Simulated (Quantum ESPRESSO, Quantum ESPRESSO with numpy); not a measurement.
# CaC2: band edges, effective masses and transport, part 6 of 6

How do electrons and holes move in CaC2? Find the band edges, their curvature and the transport coefficients against doping.

Quantum ESPRESSO 7.5; DFT PBEsol, scalar-relativistic, plane waves, PseudoDojo stringent norm-conserving pseudopotentials.

So far. Step 4 (Ground state): At this level the gap is 2.14 eV on the k-mesh of the self-consistent run, which can miss the band edges. Step 6 (Bands along a path): On this path the gap is indirect, 2.16 eV, with the valence top between Γ and Y0 and the conduction bottom at Γ. The least direct gap is 2.45 eV. The relaxed cell has a, b, c = 3.731, 4.846, 5.261 Å (conventional setting).

## Step 9: Effective masses

The curvature is taken from levels at small steps around each extremum, in 13 directions and at two step lengths.

Input file bands.in:

```
&CONTROL
  verbosity = 'high'
  calculation = 'bands'
  prefix      = 'x'
  outdir      = './tmp'
  pseudo_dir  = './pseudo'
/
&SYSTEM
  nbnd = 18
  ibrav       = 0
  nat         = 3
  ntyp        = 2
  ecutwfc     = 82.0
  occupations = 'fixed'
/
&ELECTRONS
  diago_full_acc = .true.
  diago_thr_init = 1.0d-9
  conv_thr         = 1.0d-12
  mixing_beta      = 0.7
  electron_maxstep = 100
/
ATOMIC_SPECIES
 Ca     40.0780  Ca.upf
 C      12.0110  C.upf
CELL_PARAMETERS angstrom
    -1.865517651    2.422785114    2.630573866
     1.865517651   -2.422785114    2.630573866
     1.865517651    2.422785114   -2.630573866
ATOMIC_POSITIONS crystal
 Ca     0.000000000   0.000000000   0.000000000
 C      0.370160565   0.500000000   0.870160565
 C      0.629839435   0.500000000   0.129839435
K_POINTS crystal
 212
   0.000000000  0.000000000  0.000000000 1
  -0.002375251  0.002375251  0.002375251 1
   0.003084786 -0.003084786  0.003084786 1
   0.003349351  0.003349351 -0.003349351 1
   0.000501717 -0.000501717  0.003860829 1
  -0.003860829  0.003860829 -0.000501717 1
   0.000688793  0.004047905 -0.000688793 1
  -0.004047905 -0.000688793  0.004047905 1
      [... 204 more points cut here ...]
```

Launch:

```console
> OMP_NUM_THREADS=1 mpirun -n 4 pw.x -nk 4 -in bands.in > bands.out
```

What it wrote:

```text
[banner, memory and clock lines left out]
Program PWSCF v.7.5

     Atomic positions and unit cell read from directory:
     ./tmp/x.save/

     Message from routine setup:
     using ibrav=0 with symmetry is DISCOURAGED, use correct ibrav instead

     G-vector sticks info

     bravais-lattice index     =            0
     lattice parameter (alat)  =       7.6224  a.u.
     unit-cell volume          =     320.9382 (a.u.)^3
     number of atoms/cell      =            3
     number of atomic types    =            2
     number of electrons       =        18.00
     number of Kohn-Sham states=           18
     kinetic-energy cutoff     =      82.0000  Ry
     charge density cutoff     =     328.0000  Ry
     Exchange-correlation= PBESOL
                           (   1   4  10   8   0   0   0)

     celldm(1)=   7.622407  celldm(2)=   0.000000  celldm(3)=   0.000000
     celldm(4)=   0.000000  celldm(5)=   0.000000  celldm(6)=   0.000000

     crystal axes: (cart. coord. in units of alat)
               a(1) = (  -0.462494   0.600650   0.652165 )
               a(2) = (   0.462494  -0.600650   0.652165 )
               a(3) = (   0.462494   0.600650  -0.652165 )

     reciprocal axes: (cart. coord. in units 2 pi/alat)
               b(1) = (  0.000000  0.832431  0.766678 )
               b(2) = (  1.081095  0.000000  0.766678 )
               b(3) = (  1.081095  0.832431  0.000000 )

     PseudoPot. # 1 for Ca read from file:
     ./pseudo/Ca.upf
     Pseudo is Norm-conserving + core correction, Zval = 10.0
     Using radial grid of 1746 points,  6 beta functions with:
                l(1) =   0
                l(2) =   0
                l(3) =   1
                l(4) =   1
                l(5) =   2
                l(6) =   2

     PseudoPot. # 2 for C  read from file:
     ./pseudo/C.upf
     Pseudo is Norm-conserving + core correction, Zval =  4.0
     Using radial grid of 1248 points,  4 beta functions with:
                l(1) =   0
                l(2) =   0
                l(3) =   1
                l(4) =   1

     atomic species   valence    mass     pseudopotential
     Ca               10.00    40.07800     Ca( 1.00)
     C                 4.00    12.01100     C ( 1.00)

      8 Sym. Ops., with inversion, found

   Cartesian axes

     site n.     atom                  positions (alat units)
         1        Ca     tau(   1) = (   0.0000000   0.0000000   0.0000000  )
         2        C      tau(   2) = (   0.4624940   0.4446740  -0.0000000  )
         3        C      tau(   3) = (   0.0000000   0.1559762   0.6521646  )

   Crystallographic axes

     site n.     atom                  positions (cryst. coord.)
         1        Ca     tau(   1) = (  0.0000000  0.0000000  0.0000000  )
         2        C      tau(   2) = (  0.3701606  0.5000000  0.8701606  )
         3        C      tau(   3) = (  0.6298394  0.5000000  0.1298394  )

     number of k points=   212
                       cart. coord. in units 2pi/alat
        k(    1) = (   0.0000000   0.0000000   0.0000000), wk =   0.0094340
        k(    2) = (   0.0051357  -0.0000000   0.0000000), wk =   0.0094340
        k(    3) = (   0.0000000   0.0051357   0.0000000), wk =   0.0094340
        k(    4) = (  -0.0000000   0.0000000   0.0051357), wk =   0.0094340
        k(    5) = (   0.0036315   0.0036315   0.0000000), wk =   0.0094340
        k(    6) = (   0.0036315  -0.0036315   0.0000000), wk =   0.0094340
        [...]

                       cryst. coord.
        k(    1) = (   0.0000000   0.0000000   0.0000000), wk =   0.0094340
        k(    2) = (  -0.0023753   0.0023753   0.0023753), wk =   0.0094340
        k(    3) = (   0.0030848  -0.0030848   0.0030848), wk =   0.0094340
        k(    4) = (   0.0033494   0.0033494  -0.0033494), wk =   0.0094340
        k(    5) = (   0.0005017  -0.0005017   0.0038608), wk =   0.0094340
        k(    6) = (  -0.0038608   0.0038608  -0.0005017), wk =   0.0094340
        [...]

     Dense  grid:    32171 G-vectors     FFT dimensions: (  45,  45,  45)

     Dynamical RAM for                 wfc:       1.11 MB

     Dynamical RAM for     wfc (w. buffer):       1.11 MB

     Dynamical RAM for           str. fact:       0.98 MB

     Dynamical RAM for           local pot:       0.00 MB

     Dynamical RAM for          nlocal pot:       2.09 MB

     Dynamical RAM for                qrad:       2.91 MB

     Dynamical RAM for          rho,v,vnew:       3.56 MB

     Dynamical RAM for           G-vectors:       2.09 MB

     Dynamical RAM for          h,s,v(r/c):       0.06 MB

     Dynamical RAM for          <psi|beta>:       0.01 MB

     Dynamical RAM for                 psi:       2.21 MB

     Dynamical RAM for                hpsi:       2.21 MB

     Dynamical RAM for      wfcinit/wfcrot:       2.22 MB

     The potential is recalculated from file :
     ./tmp/x.save/charge-density

     Starting wfcs are   13 randomized atomic wfcs +    5 random wfcs

     Band Structure Calculation
     Davidson diagonalization with overlap

     Computing kpt #:     1  of    53 on this pool

     Computing kpt #:     2  of    53 on this pool

     Computing kpt #:     3  of    53 on this pool

     Computing kpt #:     4  of    53 on this pool

     Computing kpt #:     5  of    53 on this pool

     Computing kpt #:     6  of    53 on this pool

     Computing kpt #:     7  of    53 on this pool

     Computing kpt #:     8  of    53 on this pool

     Computing kpt #:     9  of    53 on this pool

     Computing kpt #:    10  of    53 on this pool

     Computing kpt #:    11  of    53 on this pool

     Computing kpt #:    12  of    53 on this pool

     Computing kpt #:    13  of    53 on this pool

     Computing kpt #:    14  of    53 on this pool

     Computing kpt #:    15  of    53 on this pool

     Computing kpt #:    16  of    53 on this pool

[...]
Computing kpt #:    46  of    53 on this pool

     Computing kpt #:    47  of    53 on this pool

     Computing kpt #:    48  of    53 on this pool

     Computing kpt #:    49  of    53 on this pool

     Computing kpt #:    50  of    53 on this pool

     Computing kpt #:    51  of    53 on this pool

     Computing kpt #:    52  of    53 on this pool

     Computing kpt #:    53  of    53 on this pool

     ethr =  1.00E-09,  avg # of iterations = 30.3

     End of band structure calculation

          k = 0.0000 0.0000 0.0000 (  3969 PWs)   bands (ev):

   -33.7097 -14.8129 -14.8066 -14.6855  -7.8314   2.2546   2.2945   4.0307
     4.2806   6.7279   8.0882  10.2353  10.5232  11.2096  13.7694  14.8738
    15.6863  15.6970

          k = 0.0051-0.0000 0.0000 (  3969 PWs)   bands (ev):

   -33.7096 -14.8129 -14.8066 -14.6856  -7.8313   2.2546   2.2943   4.0306
     4.2804   6.7280   8.0885  10.2357  10.5228  11.2097  13.7696  14.8737
    15.6856  15.6978

          k = 0.0000 0.0051 0.0000 (  3965 PWs)   bands (ev):

   -33.7097 -14.8129 -14.8066 -14.6855  -7.8313   2.2334   2.3159   4.0304
     4.2803   6.7283   8.0888  10.2354  10.5233  11.2097  13.7688  14.8734
    15.6853  15.6978

          k =-0.0000 0.0000 0.0051 (  3969 PWs)   bands (ev):

   -33.7097 -14.8129 -14.8066 -14.6856  -7.8313   2.2545   2.2942   4.0304
     4.2805   6.7285   8.0883  10.2352  10.5236  11.2102  13.7693  14.8732
    15.6862  15.6976

     [... levels at further points cut ...]
          k = 0.0111-0.0111-0.0111 (  3974 PWs)   bands (ev):

   -33.7096 -14.8130 -14.8068 -14.6858  -7.8302   2.1932   2.3539   4.0274
     4.2780   6.7337   8.0934  10.2372  10.5236  11.2133  13.7673  14.8680
    15.6784  15.7069

     XML data file, pseudopotentials, collected wavefunctions
```

It took 52 s on 4 MPI ranks of Arm Neoverse V1, shared host; peak memory 0.08 GiB; 3.4 min of CPU time.

This step gave:

```yaml
gap: 2.130 eV
least_direct_gap_at_the_extrema: 2.447 eV
```

Principal masses from central differences at 0.008 and 0.03 1/Å; none where several bands meet, where no mass tensor could be fitted or where the gap at the point is too small for a parabola; 0.04 and 0.08 1/Å away from Γ, extrapolated to zero step, since the plane-wave count jumps with k. Band extrema:

```tsv
band	point	k1	k2	k3	valleys in the zone	degeneracy	E - E_VBM (eV)	direct gap there (eV)	m1 (m_e)	m2 (m_e)	m3 (m_e)	DOS mass of one valley (m_e)	conductivity mass (m_e)	non-parabolicity (1/eV)
conduction	Γ	0	0	0	1	1	2.13	2.447	0.385	0.571	1.35	0.666	0.589	-
conduction	T	0	0	-0.5	2	1	2.417	3.217	0.376	0.392	2.61	0.727	0.536	-
valence	Γ-Y_0 0.57	0.2653	-0.2653	0.2653	2	1	0	4.23	0.519	1.8	2.63	1.35	1.05	-
valence	Γ	0	0	0	1	1	-0.3169	2.447	0.884	1.64	2.02	1.43	1.34	-
```

Cartesian directions of the cell. Directional masses, by row:

```tsv
band	point	branch from the edge	offset from the edge (eV)	m along 100 (m_e)	m along 010 (m_e)	m along 001 (m_e)	m along 110 (m_e)	m along 101 (m_e)	m along 011 (m_e)	m along 111 (m_e)
conduction	Γ	1	0	1.35	0.57	0.385	0.803	0.598	0.46	0.589
conduction	T	1	0	0.751	0.623	0.376	2.55	0.501	0.469	0.872
valence	Γ-Y_0 0.57	1	0	1.8	0.519	2.63	0.806	2.14	0.868	1.05
valence	Γ	1	0	1.64	0.885	2.03	1.15	1.81	1.23	1.34
```

The band alignment (eV, zero at the valence-band maximum):

```tsv
	energy (eV)
conduction Γ	2.13
conduction T	2.42
valence Γ-Y_0 0.57	0.00
valence Γ	-0.32
```

The refined gap is 2.130 eV, 12 meV under the value on the ground-state mesh, which misses an extremum.

## Step 10: Boltzmann transport at constant relaxation time

The bands are interpolated by star functions and summed on a fine mesh. With rigid bands and one relaxation time τ, the Seebeck coefficient is free of τ and the conductivities scale with it.

This step: DFT PBEsol, scalar-relativistic, plane waves, PseudoDojo stringent norm-conserving pseudopotentials (Quantum ESPRESSO with numpy post-processing).

Numbers from this step:

```
hole density-of-states mass at 300 K     : 2.21 m_e, all valleys
electron density-of-states mass at 300 K : 0.671 m_e, all valleys; rough where light
gap used                                 : 2.130 eV
```

Rigid bands, constant relaxation time; rows that the mesh does not resolve are left out. Transport, by row, the first 40 of 48 rows:

```tsv
T (K)	doping (cm^-3, + holes)	mu - E_VBM (eV)	S x (uV/K)	S y (uV/K)	S z (uV/K)	sigma/tau x (1/(Ω m s))	sigma/tau y (1/(Ω m s))	sigma/tau z (1/(Ω m s))	kappa_e/tau x (W/(m K s))	kappa_e/tau y (W/(m K s))	kappa_e/tau z (W/(m K s))	S² sigma/tau x (W/(m K² s))	S² sigma/tau y (W/(m K² s))	S² sigma/tau z (W/(m K² s))	R_H, B along z (cm³/C)	Lorenz number (1e-8 V²/K²)	conductivity mass (m_e)	minority/majority carriers	mean S with tau ~ 1/DOS (uV/K)
300	-1.00e21	2.517	-54.4	-45.4	-48	1.90e19	3.39e19	6.26e19	1.39e14	2.50e14	4.65e14	5.62e10	6.99e10	1.44e11	-0.00353	2.47	0.732	4.30e-44	-8.9
300	-3.00e20	2.349	-54.9	-49.8	-54.3	5.22e18	1.15e19	1.96e19	4.02e13	8.47e13	1.46e14	1.57e10	2.85e10	5.79e10	-0.0191	2.48	0.698	9.40e-41	-19
300	-1.00e20	2.237	-90.9	-89.9	-95.2	1.87e18	4.25e18	6.78e18	1.25e13	2.78e13	4.50e13	1.55e10	3.44e10	6.15e10	-0.0611	2.2	0.655	2.10e-38	-59.4
300	-3.00e19	2.169	-162.8	-163.8	-169.8	5.96e17	1.35e18	2.05e18	3.59e12	8.01e12	1.26e13	1.58e10	3.61e10	5.92e10	-0.207	2.02	0.635	1.00e-36	-123.8
300	-1.00e19	2.128	-245.6	-247.4	-253.8	2.04e17	4.58e17	6.85e17	1.17e12	2.60e12	4.03e12	1.23e10	2.80e10	4.41e10	-0.622	1.93	0.628	1.40e-35	-202.1
300	-3.00e18	2.093	-344.8	-346.9	-353.6	6.19e16	1.38e17	2.06e17	3.46e11	7.69e11	1.19e12	7.36e9	1.67e10	2.57e10	-2.08	1.89	0.625	1.90e-34	-299.2
300	-1.00e18	2.063	-438.1	-440.4	-447.1	2.07e16	4.63e16	6.85e16	1.15e11	2.55e11	3.94e11	3.97e9	8.97e9	1.37e10	-6.23	1.88	0.624	1.80e-33	-391.8
300	-1.00e17	2.003	-635.9	-638.2	-644.9	2.07e15	4.63e15	6.85e15	1.15e10	2.55e10	3.93e10	8.39e8	1.89e9	2.85e9	-62.3	1.87	0.624	1.80e-31	-589.3
300	1.00e17	0.1735	797.8	802.7	790.2	1.47e15	5.00e15	9.49e14	8.18e9	2.88e10	4.80e9	9.37e8	3.22e9	5.93e8	61.4	1.87	1.14	1.80e-31	749.4
300	1.00e18	0.1139	599.5	604.3	591.8	1.47e16	5.00e16	9.49e15	8.18e10	2.88e11	4.80e10	5.29e9	1.83e10	3.32e9	6.14	1.88	1.14	1.80e-33	551.1
300	3.00e18	0.0853	505	509.8	497.3	4.41e16	1.50e17	2.85e16	2.46e11	8.64e11	1.44e11	1.13e10	3.90e10	7.04e9	2.05	1.88	1.14	2.00e-34	456.8
300	1.00e19	0.0534	401.9	406.8	394.2	1.47e17	5.00e17	9.47e16	8.21e11	2.89e12	4.81e11	2.37e10	8.28e10	1.47e10	0.614	1.88	1.14	1.80e-35	354.1
300	3.00e19	0.023	309.1	313.9	301.3	4.40e17	1.50e18	2.82e17	2.48e12	8.75e12	1.45e12	4.20e10	1.48e11	2.56e10	0.205	1.9	1.14	1.80e-36	262.3
300	1.00e20	-0.0151	211.7	216.5	203.5	1.46e18	5.01e18	9.23e17	8.47e12	3.00e13	4.88e12	6.52e10	2.35e11	3.82e10	0.0613	1.96	1.14	1.20e-37	167.7
300	3.00e20	-0.0621	133.3	137.8	123.1	4.27e18	1.50e19	2.62e18	2.65e13	9.49e13	1.47e13	7.59e10	2.85e11	3.98e10	0.0204	2.07	1.16	6.70e-39	93.7
300	1.00e21	-0.1471	71.7	75.3	53.4	1.33e19	4.87e19	7.18e18	9.08e13	3.35e14	4.35e13	6.83e10	2.76e11	2.05e10	0.00605	2.27	1.22	7.60e-41	34.8
600	-1.00e21	2.501	-97.5	-83.9	-89.5	1.88e19	3.33e19	6.20e19	2.71e14	4.85e14	9.12e14	1.79e11	2.35e11	4.97e11	-0.00307	2.44	0.74	2.50e-22	-19.2
600	-3.00e20	2.33	-124.8	-109.7	-117.8	5.34e18	1.12e19	1.94e19	9.05e13	1.72e14	3.06e14	8.31e10	1.35e11	2.70e11	-0.0174	2.63	0.704	2.30e-20	-44.2
600	-1.00e20	2.213	-172.7	-164.3	-173.2	1.83e18	4.05e18	6.66e18	2.78e13	5.48e13	9.44e13	5.47e10	1.09e11	2.00e11	-0.0584	2.35	0.674	6.60e-19	-109.7
600	-3.00e19	2.125	-257.6	-252	-261.2	5.66e17	1.26e18	2.02e18	7.87e12	1.58e13	2.68e13	3.75e10	8.01e10	1.38e11	-0.2	2.19	0.66	1.20e-17	-197.3
600	-1.00e19	2.061	-346.5	-341.8	-351.1	1.91e17	4.26e17	6.74e17	2.57e12	5.18e12	8.74e12	2.29e10	4.97e10	8.31e10	-0.604	2.13	0.655	1.30e-16	-286.2
600	-3.00e18	1.996	-448.1	-443.8	-453.2	5.74e16	1.28e17	2.02e17	7.66e11	1.55e12	2.60e12	1.15e10	2.53e10	4.16e10	-2.02	2.11	0.654	1.50e-15	-387.8
600	-1.00e18	1.938	-542.2	-537.9	-547.4	1.92e16	4.28e16	6.75e16	2.55e11	5.14e11	8.66e11	5.63e9	1.24e10	2.02e10	-6.06	2.11	0.653	1.40e-14	-481.9
600	-1.00e17	1.819	-740.3	-736.1	-745.6	1.92e15	4.28e15	6.75e15	2.55e10	5.14e10	8.65e10	1.05e9	2.32e9	3.75e9	-60.6	2.1	0.653	1.40e-12	-680
600	1.00e17	0.4059	894.3	900.6	873	1.37e15	4.86e15	7.88e14	1.53e10	5.61e10	7.24e9	1.09e9	3.95e9	6.01e8	61.1	1.87	1.2	1.40e-12	836.1
600	1.00e18	0.2868	695.9	702.2	674.6	1.37e16	4.86e16	7.88e15	1.53e11	5.61e11	7.24e10	6.62e9	2.40e10	3.59e9	6.11	1.87	1.2	1.40e-14	637.7
600	3.00e18	0.2298	601.3	607.6	580	4.10e16	1.46e17	2.36e16	4.58e11	1.68e12	2.17e11	1.48e10	5.39e10	7.95e9	2.04	1.87	1.2	1.50e-15	543.1
600	1.00e19	0.1671	497.8	504.1	476.5	1.36e17	4.86e17	7.86e16	1.53e12	5.61e12	7.24e11	3.38e10	1.24e11	1.79e10	0.611	1.87	1.21	1.30e-16	439.7
600	3.00e19	0.109	403.9	410.2	382.4	4.09e17	1.46e18	2.35e17	4.59e12	1.69e13	2.17e12	6.67e10	2.45e11	3.43e10	0.204	1.87	1.21	1.50e-17	345.9
600	1.00e20	0.0424	302.7	308.9	280.6	1.35e18	4.85e18	7.69e17	1.54e13	5.65e13	7.26e12	1.24e11	4.63e11	6.05e10	0.0611	1.89	1.21	1.20e-18	245.1
600	3.00e20	-0.0266	215.1	221	191.3	3.98e18	1.44e19	2.19e18	4.64e13	1.72e14	2.18e13	1.84e11	7.04e11	8.02e10	0.0203	1.94	1.23	1.10e-19	158
600	1.00e21	-0.126	132.5	137.4	105.5	1.25e19	4.64e19	6.09e18	1.54e14	5.73e14	7.32e13	2.19e11	8.75e11	6.78e10	0.00606	2.05	1.3	4.60e-21	75.7
900	-1.00e21	2.477	-130.7	-115.8	-123.2	1.86e19	3.26e19	6.12e19	3.79e14	6.72e14	1.28e15	3.18e11	4.36e11	9.30e11	-0.00256	2.3	0.752	7.10e-15	-40.7
900	-3.00e20	2.296	-184.9	-164.7	-175.1	5.45e18	1.08e19	1.91e19	1.33e14	2.44e14	4.45e14	1.86e11	2.93e11	5.87e11	-0.0148	2.58	0.717	2.40e-13	-78.8
900	-1.00e20	2.169	-248.5	-230.7	-242.4	1.83e18	3.82e18	6.51e18	4.53e13	8.31e13	1.49e14	1.13e11	2.03e11	3.82e11	-0.0514	2.54	0.695	3.80e-12	-152.1
900	-3.00e19	2.058	-338.7	-322.7	-334.8	5.54e17	1.18e18	1.97e18	1.35e13	2.48e13	4.42e13	6.36e10	1.23e11	2.21e11	-0.179	2.48	0.685	5.30e-11	-246.7
900	-1.00e19	1.967	-429.3	-413.9	-426.1	1.86e17	3.96e17	6.58e17	4.48e12	8.24e12	1.47e13	3.42e10	6.77e10	1.19e11	-0.544	2.45	0.682	5.10e-10	-338.5
900	-3.00e18	1.872	-531.5	-516.4	-528.7	5.57e16	1.19e17	1.98e17	1.34e12	2.47e12	4.39e12	1.57e10	3.17e10	5.52e10	-1.82	2.45	0.681	5.80e-9	-441.2
900	-1.00e18	1.786	-625.8	-610.7	-623	1.86e16	3.97e16	6.59e16	4.47e11	8.22e11	1.46e12	7.28e9	1.48e10	2.56e10	-5.47	2.44	0.681	5.20e-8	-535.5
900	-1.00e17	1.607	-824	-808.9	-821.3	1.86e15	3.97e15	6.59e15	4.47e10	8.24e10	1.46e11	1.26e9	2.60e9	4.44e9	-54.7	2.44	0.681	5.30e-6	-733.8
```

Mean of the diagonal. Table of Seebeck coefficient by p-type doping:

```tsv
p-type doping (cm^-3)	300 K (μV/K)	600 K (μV/K)	900 K (μV/K)
1.0e17	797	889	950
1.0e18	598	691	752
3.0e18	504	596	657
1.0e19	401	493	554
3.0e19	308	399	459
1.0e20	211	297	357
3.0e20	131	209	267
1.0e21	66.8	125	177
```

The density of states has structure finer than the step of the table below, so its rows give means over 0.1 eV, whole bins alone (the curve runs from -1.5 to 3.62 eV). Peaks (eV: height): -1.06: 3.24, -0.74: 5.81.

Density of states against energy, zero at the valence-band maximum; means over each step:

energy (eV), density of states (states/eV/cell) and a bar:
```
     -1.4       3.21 ###################
     -1.3       2.69 ################
     -1.2       2.43 ##############
     -1.1       2.65 ###############
     -1.0       2.87 #################
     -0.9       2.64 ###############
     -0.8       3.46 ####################
     -0.7       5.19 ##############################
     -0.6       3.59 #####################
     -0.5       2.99 #################
     -0.4       1.84 ###########
     -0.3       1.05 ######
     -0.2       0.70 ####
     -0.1       0.38 ##
      0.0       0.08 
      0.1       0.00 
      0.2       0.00 
      0.3       0.00 
      0.4       0.00 
      0.5       0.00 
      0.6       0.00 
      0.7       0.00 
      0.8       0.00 
      0.9       0.00 
      1.0       0.00 
      1.1       0.00 
      1.2       0.00 
      1.3       0.00 
      1.4       0.00 
      1.5       0.00 
      1.6       0.00 
      1.7       0.00 
      1.8       0.00 
      1.9       0.00 
      2.0       0.00 
      2.1       0.00 
      2.2       0.05 
      2.3       0.09 #
      2.4       0.14 #
      2.5       0.29 ##
      2.6       0.48 ###
      2.7       0.55 ###
      2.8       0.57 ###
      2.9       0.58 ###
      3.0       0.59 ###
      3.1       0.61 ####
      3.2       0.63 ####
      3.3       0.65 ####
      3.4       0.68 ####
      3.5       0.75 ####
```

Settings: bands on 12×12×12 points, 1647 star functions (5 a point), sums on 63×72×77; no shift of the gap.

The thermal density-of-states mass of electrons, 0.67 mₑ, agrees with 0.67 mₑ from the curvature and the valley count.

## Step 11: Outcome

```json
{
  "gap": "2.130 eV, indirect",
  "valence-band maximum": "Γ–Y0 at 0.57",
  "conduction-band minimum": "Γ",
  "electron masses (mₑ)": "0.385, 0.571, 1.35",
  "hole masses (mₑ)": "0.519, 1.8, 2.63",
  "hole valleys": "2",
  "Seebeck coefficient at 300 K, n-type 1e19 cm⁻³ (x, y, z)": "-246, -247, -254 µV/K",
  "Seebeck coefficient at 300 K, p-type 1e19 cm⁻³ (x, y, z)": "402, 407, 394 µV/K"
}
```

CaC2 has an indirect gap of 2.13 eV at this level, from Γ–Y0 at 0.57 to Γ, with conductivity masses of 0.59 mₑ (from the curvature) for electrons and 1.1 mₑ for holes. The conduction valley is strongly anisotropic: its heaviest mass is 3.5 times its lightest. At 1e20 cm⁻³ and 300 K the power factor over τ is larger for holes, by a factor of 3.0; equal relaxation times are assumed, which favours heavy bands. Between 1e17 and 1e18 cm⁻³ the Seebeck coefficient of holes falls by 198 µV/K, the (k/e) ln 10 = 198 µV/K a decade of a non-degenerate gas. Semilocal functionals usually give gaps that are too small, and light masses that are too light along with them. Principal masses come from a fit over all directions and scatter against single directions by up to about 15 % where the bands are not parabolic.

[Launcher and loader lines and one remark on files are left out of these logs.]

[Logs are printed without paths, hosts, clocks, repeated set-up lines and the standing remarks that a program may print on its own settings, such as how far it seeks lower states.]

[Hosts, paths, dates, database ids (printed as entryN), source tags and the programs' standing remarks are cut or masked in the printed files.]
